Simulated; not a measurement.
# Bands by layer and vacuum level of monolayer Tl4O3, part 2 of 3

How far below the vacuum do the levels of monolayer Tl4O3 lie, and where along the normal do they sit? Spin–orbit coupling is left out of the bands unless a step names it.

DFT, PBEsol, plane-wave PAW, default files, scalar-relativistic.

So far, gap on the k-mesh (eV): step 3 (relaxing the atoms) 1.05.

## (4) Bands by layer (continued)

From the valence-band maximum. Planar mean, electrostatic potential against z:

```
z (Å)  planar mean, electrostatic potential (eV)
  0.0                                       4.72
  0.5                                       4.72
  1.0                                       4.72
  1.5                                       4.72
  2.0                                       4.72
  2.5                                       4.72
  3.0                                       4.72
  3.5                                       4.72
  4.0                                       4.72
  4.5                                       4.72
  5.0                                       4.70
  5.5                                       4.64
  6.0                                       4.38
  6.5                                       3.34
  7.0                                      -1.24
  7.5                                      -7.12
  8.0                                      -8.27
  8.5                                      -1.87
  9.0                                       1.47
  9.5                                      -3.29
 10.0                                      -10.2
 10.5                                      -8.65
 11.0                                     0.0973
 11.5                                       1.24
 12.0                                      -6.53
 12.5                                      -10.9
 13.0                                      -5.29
 13.5                                      0.865
 14.0                                     0.0245
 14.5                                      -7.27
 15.0                                      -8.06
 15.5                                      -2.98
 16.0                                       2.69
 16.5                                       4.23
 17.0                                       4.60
 17.5                                       4.69
 18.0                                       4.71
 18.5                                       4.72
 19.0                                       4.72
 19.5                                       4.72
 20.0                                       4.72
 20.5                                       4.72
 21.0                                       4.72
 21.5                                       4.72
 22.0                                       4.72
```

Shapes are the site's partial DOS without matrix elements, which overweights lines from ligand s bands. Intensity against emission energy less the core level's binding energy, zero at the valence-band maximum; read off at these points; values in % of the unpolarised maximum:

```csv
emission energy less the core level's binding energy (eV),O K,"O K, E along x","O K, E along y","O K, E along z"
-19.0,0.0706,0.0684,0.0617,0.0816
-18.0,0.108,0.106,0.0764,0.141
-17.0,0.205,0.205,0.103,0.307
-16.0,0.141,0.137,0.108,0.177
-15.0,0.143,0.136,0.132,0.161
-14.0,0.184,0.173,0.176,0.203
-13.0,0.270,0.251,0.260,0.298
-12.0,0.498,0.458,0.479,0.557
-11.0,1.80,1.64,1.71,2.04
-10.0,7.68,6.75,7.51,8.79
-9.0,1.74,1.57,1.60,2.04
-8.0,1.00,0.933,0.951,1.12
-7.0,1.97,1.93,1.71,2.26
-6.0,14.4,11.4,14.7,17.2
-5.0,22.5,19.7,23.6,24.1
-4.0,15.3,17.2,13.0,15.6
-3.0,35.9,38.3,34.2,35.1
-2.0,62.2,60.6,70.8,55.3
-1.4,99.2,85.6,118,93.6
-1.0,76.1,89.6,79.0,59.8
0.0,17.1,20.3,14.2,16.8
1.0,1.61,1.76,1.56,1.52
```

Sums over each group's atoms; left-over states aren't shared out by site. Site centres, by row:

```
       group  element  shell  occupied states  centre of occupied part (eV)  centre up to the window's top (eV)
     layer 1       Tl     6s            3.339                        -3.917                              -2.962
     layer 1       Tl     6p            1.909                        -4.484                               1.796
     layer 1       Tl     5d            19.96                        -9.849                              -9.832
     layer 1        O     2s            1.796                        -15.66                              -14.26
     layer 1        O     2p            4.843                        -2.542                              -1.784
     layer 2       Tl     6s            2.558                        -5.044                              -2.421
     layer 2       Tl     6p            2.203                        -6.854                               -1.58
     layer 2       Tl     5d            19.95                        -9.884                               -9.86
     layer 2        O     2s            3.596                        -15.73                              -14.54
     layer 2        O     2p            9.682                        -2.664                              -1.939
     layer 3        O     2s            3.596                        -15.73                              -14.54
     layer 3        O     2p            9.682                        -2.664                              -1.939
     layer 3       Tl     6s            2.558                        -5.044                              -2.421
     layer 3       Tl     6p            2.203                        -6.854                               -1.58
     layer 3       Tl     5d            19.95                        -9.884                               -9.86
other layers        O     2s            1.796                        -15.66                              -14.26
other layers        O     2p            4.843                        -2.542                              -1.784
other layers       Tl     6s            3.339                        -3.917                              -2.962
other layers       Tl     6p            1.909                        -4.484                               1.796
other layers       Tl     5d            19.96                        -9.849                              -9.832
```

Recipe: projected DOS times atomic cross section and asymmetry factor (unpolarised light, 60° from the beam), occupied states only, Fermi edge at 20 K, a Lorentzian width of 0.05 eV growing by 0.05 eV per eV of binding energy, and a resolution of 0.6 eV. Each atom is damped by exp[−depth/(λ cos θ)], θ = 0° from the normal, λ from the universal curve. Curves are cut 10 eV under the photon energy, above any shell that the free atom's threshold puts out of reach, or at the lower edge of the window: 8.8 eV at 21.2 eV, 19.4 eV at 40.8 eV, 19.4 eV at 1486.7 eV, 19.4 eV at 5950 eV and 19.4 eV at 8047.8 eV. Matrix elements of the solid and inelastic losses aren't modelled, nor non-dipole terms, which matter above 3 keV.

How the area divides among the shells (%):

| shell | 21.2 eV | 40.8 eV | 1486.7 eV | 5950 eV | 8047.8 eV |
| --- | --- | --- | --- | --- | --- |
| Tl 6s | 2.9 | 0.1 | 1.8 | 4.1 | 5.6 |
| Tl 6p | 5.0 | 0.2 | 0.6 | 1.2 | 1.5 |
| Tl 5d | 0.0 | 87.9 | 93.2 | 92.8 | 91.2 |
| O 2s | 0.0 | 1.0 | 3.8 | 1.8 | 1.7 |
| O 2p | 92.1 | 10.8 | 0.6 | 0.1 | 0.1 |

Cross sections used, in Mb an electron:

```
shell  21.2 eV  40.8 eV  1486.7 eV  5950 eV  8047.8 eV
Tl 6s     0.21    0.022     4.1e-4   3.9e-5     2.2e-5
Tl 6p     0.60     0.11     1.9e-4   1.6e-5     8.7e-6
Tl 5d        -      4.7     0.0032   1.3e-4     5.6e-5
 O 2s        -     0.40     9.4e-4   1.8e-5     7.3e-6
 O 2p      2.7      1.6     6.3e-5   3.1e-7     9.4e-8
```

Regions along c: top from 12.6 to 19.0 Å, middle from 10.0 to 12.6 Å. The top region's edge passes close to a layer, so the weights are only a guide.

States with weight above 0.08 nearest the zero at Γ of the zone, within the window kept, -6.5 to 6.2 eV (levels that the program groups as degenerate share a row):

```csv
E (eV),"weight, total","weight, top","weight, middle"
-1.53,1.00,0.33,0.34
-1.40,1.00,0.41,0.17
-1.39,1.00,0.46,0.08
-0.96,1.00,0.12,0.77
-0.86,1.00,0.10,0.79
-0.85,1.00,0.26,0.49
-0.44,1.00,0.47,0.07
-0.41,1.00,0.46,0.09
-0.18,1.00,0.33,0.34
1.05,1.00,0.36,0.28
```

States with weight above 0.08 nearest the zero at Y of the zone, within the window kept, -6.5 to 6.2 eV (levels that the program groups as degenerate share a row):

```csv
E (eV),"weight, total","weight, top","weight, middle"
-3.20,2.00,0.62,0.77
-2.90,2.00,0.72,0.55
-2.27,2.00,0.78,0.45
-2.10,2.00,0.74,0.53
-1.45,2.00,0.63,0.74
-1.02,2.00,0.31,1.37
-0.68,2.00,0.85,0.29
-0.38,2.00,0.62,0.76
1.53,2.00,0.72,0.56
2.13,2.00,0.72,0.57
```

States with weight above 0.08 nearest the zero at S of the zone, within the window kept, -6.5 to 6.2 eV (levels that the program groups as degenerate share a row):

```csv
E (eV),"weight, total","weight, top","weight, middle"
-2.56,2.00,0.85,0.30
-2.46,2.00,0.74,0.51
-1.98,2.00,0.47,1.05
-1.56,2.00,0.45,1.11
-1.14,2.00,0.57,0.86
-0.81,2.00,0.65,0.70
0.00,2.00,0.93,0.15
2.05,2.00,0.88,0.25
2.41,2.00,0.60,0.79
2.91,2.00,0.46,1.09
```

The largest force component on a free atom is 0.092 eV/Å. The relaxation held a dispersion term that this run leaves out, so the two needn't agree; the term doesn't enter the levels.

## (5) Before relaxation

The unrelaxed cell shows how much of the result comes from relaxation.

input.yaml

```yaml
crystal:
  lattice:
    - [7.746714752, 0.0, 0.0]
    - [0.0, 3.5029154, 0.0]
    - [0.0, 0.0, 22.6284215251]
  atoms:
    - { symbol: Tl, position: [0.361468224, 0.25, 0.66855841] }
    - { symbol: Tl, position: [0.905325811, 0.25, 0.659726435] }
    - { symbol: O, position: [0.136349502, 0.75, 0.648496681] }
    - { symbol: Tl, position: [0.626594293, 0.75, 0.55903536] }
    - { symbol: O, position: [0.350415817, 0.25, 0.550271247] }
    - { symbol: Tl, position: [0.142010613, 0.75, 0.549971403] }
    - { symbol: O, position: [0.94926416, 0.25, 0.546103899] }
    - { symbol: O, position: [0.579833347, 0.75, 0.453896101] }
    - { symbol: Tl, position: [0.387086893, 0.25, 0.450028597] }
    - { symbol: O, position: [0.178681689, 0.75, 0.449728753] }
    - { symbol: Tl, position: [0.902503214, 0.25, 0.44096464] }
    - { symbol: O, position: [0.392748005, 0.25, 0.351503319] }
    - { symbol: Tl, position: [0.623771696, 0.75, 0.340273565] }
    - { symbol: Tl, position: [0.167629283, 0.75, 0.33144159] }
kpoints:
  mp_grid: { grid: [4, 8, 1] }
scf:
  occupations: { method: fermi_dirac, width: 0.02 }
  n_extra_bands: 17
hamiltonian:
  xc: pbesol
  pseudopotentials: { kind: paw }
output:
  forces: true
  write_potential: true
  volumetric_format: []
  dos:
    projected: true
    de: 0.05
    e_range: [-30, 12]
    method: { smearing: { sigma: 0.12, scheme: gaussian } }
  eigenstates:
    kpoints:
      - [0.5, 0.0, 0.0]
      - [0.41666667, 0.0, 0.0]
      - [0.33333333, 0.0, 0.0]
      - [0.25, 0.0, 0.0]
      - [0.16666667, 0.0, 0.0]
      - [0.08333333, 0.0, 0.0]
      # [... 28 more points ...]
      - [0.5, 0.08333333, 0.0]
      - [0.5, 0.04166667, 0.0]
    e_range: [-8.0, 6.0]
    unfold:
      supercell_matrix: [[1, 0, 0], [0, 1, 0], [0, 0, 1]]
      layers:
        axis: 3
        edges: [0.154673, 0.443047, 0.443147, 0.556852, 0.556952, 0.845326]
```

Started as:

```sh
dft run input.yaml --threads 4 --pin off --max-ram 14336MiB --backend cpu --events-out ev --progress --plain --runs-dir out
```

Run time: 51 s. Hardware: 4 threads of Arm Neoverse V2, shared host; peak memory 2.1 GiB; 3.4 min of CPU time.

This step gave:

```yaml
free_energy: -93723.7314 eV
fermi_energy: 1.686 eV
gap_on_the_k_mesh: 1.116 eV
share_of_occupied_states_in_no_projected_shell: 0.0022 of the occupied states in the window
ionisation_potential_upper_face: 4.641 eV
upper_vacuum_level_less_the_lowest_empty_level_kohn_sham_affinity: 3.525 eV
ionisation_potential_lower_face: 4.641 eV
```

A(k,E), total over k along the path and E. Zero: valence-band maximum.

Ten even steps from '0' (0.21 eV⁻¹) to '9' (7.54 eV⁻¹), each cell a mean:
```
4334323324334432355554444433455545444
6664333334665323554455544554335775666
3443333332244565333333333334345444333
5322211111246654321111111223454433445
2343334444544445555544322234665443332
4444443333344543111123456678644334444
2222333333222223432333455542112222222
2222211111110001233333221100000011122
0000111110000000011100000000000000000
0000000000000000000000001000000000000
2233344444433222333334433344443333332
8888877765556776677665555556777666788
9999888899988788754455655666667789999
5555555556677654456666666654445555555
3333333333334556655556666655443333333
1111111111122222344444444444443332211
1111122211110112345543333332222111111
3333222222223444432233333332333333333
5555444455665554333333344455654455555
2223333334444433333333333333344433222
2222222221100000000000000000000012222
0000000000000000000000000000000000000
```
Columns: k along the path (Å⁻¹) from 0 to 2.60 (not evenly spaced); rows upwards: E (eV) from -7.13 to 6.27.

Peaks of A(k,E) at the labelled points: for each region the eleven nearest the zero at most, each over 6 % of that point's highest, and the highest may be left out; weight and spread sum the levels within three half widths or 0.3 eV, so near peaks share levels. Peaks of the spectral function, the first 40 of 132 rows:

```csv
point,weight on,E (eV),A (1/eV),weight near the peak,rms spread of levels (eV)
X,total,-5.25,4.976,5,0.269
X,total,-4.75,4.004,5,0.382
X,total,-4.21,2.426,3,0.258
X,total,-3.39,2.141,1,0
X,total,-2.39,3.878,3,0.277
X,total,-1.27,8.694,11,0.343
X,total,-0.93,7.893,10,0.326
X,total,1.55,2.099,2,0.273
X,total,2.09,2.235,2,0.273
X,total,2.95,4.63,4,0.211
X,total,4.29,5.081,4,0.172
X,top,-5.23,1.456,1.643,0.274
X,top,-4.73,1.544,1.794,0.373
X,top,-4.21,0.929,1.217,0.253
X,top,-3.41,0.777,0.377,0
X,top,-2.41,1.058,0.742,0.273
X,top,-1.27,3.061,3.116,0.291
X,top,-0.47,1.428,1.43,0.237
X,top,1.55,0.634,0.575,0.273
X,top,2.09,0.664,0.575,0.273
X,top,2.95,1.833,1.62,0.212
X,top,4.29,2.156,1.762,0.172
X,middle,-5.27,2.064,1.71,0.216
X,middle,-4.21,0.565,0.566,0.279
X,middle,-3.39,0.585,0.246,0
X,middle,-2.35,1.787,1.512,0.275
X,middle,-1.67,2.692,2.35,0.221
X,middle,-0.89,3.827,3.934,0.28
X,middle,1.55,0.816,0.849,0.273
X,middle,2.09,0.887,0.849,0.273
X,middle,2.95,0.897,0.722,0.206
X,middle,4.27,0.452,0.308,0.17
X,middle,5.45,0.834,0.762,0.233
Γ,total,-3.45,2.195,1,0
Γ,total,-2.41,4.079,4,0.288
Γ,total,-1.77,5.917,7,0.23
Γ,total,-1.35,7.729,8,0.331
Γ,total,-0.71,6.545,8,0.384
Γ,total,-0.45,5.774,6,0.22
Γ,total,1.11,2.056,1,0
```

[end of part 2 of 3]

[Logs are printed without paths, hosts, clocks, repeated set-up lines and the standing remarks that a program may print on its own settings, such as how far it seeks lower states.]

[Hosts, paths, dates, database ids (printed as entryN), source tags and the programs' standing remarks are cut or masked in the printed files.]

[Maps of the electrostatic potential energy from the program leave out the sawtooth potential of an applied field or a dipole correction, so their vacuum need not be flat; work functions include it.]
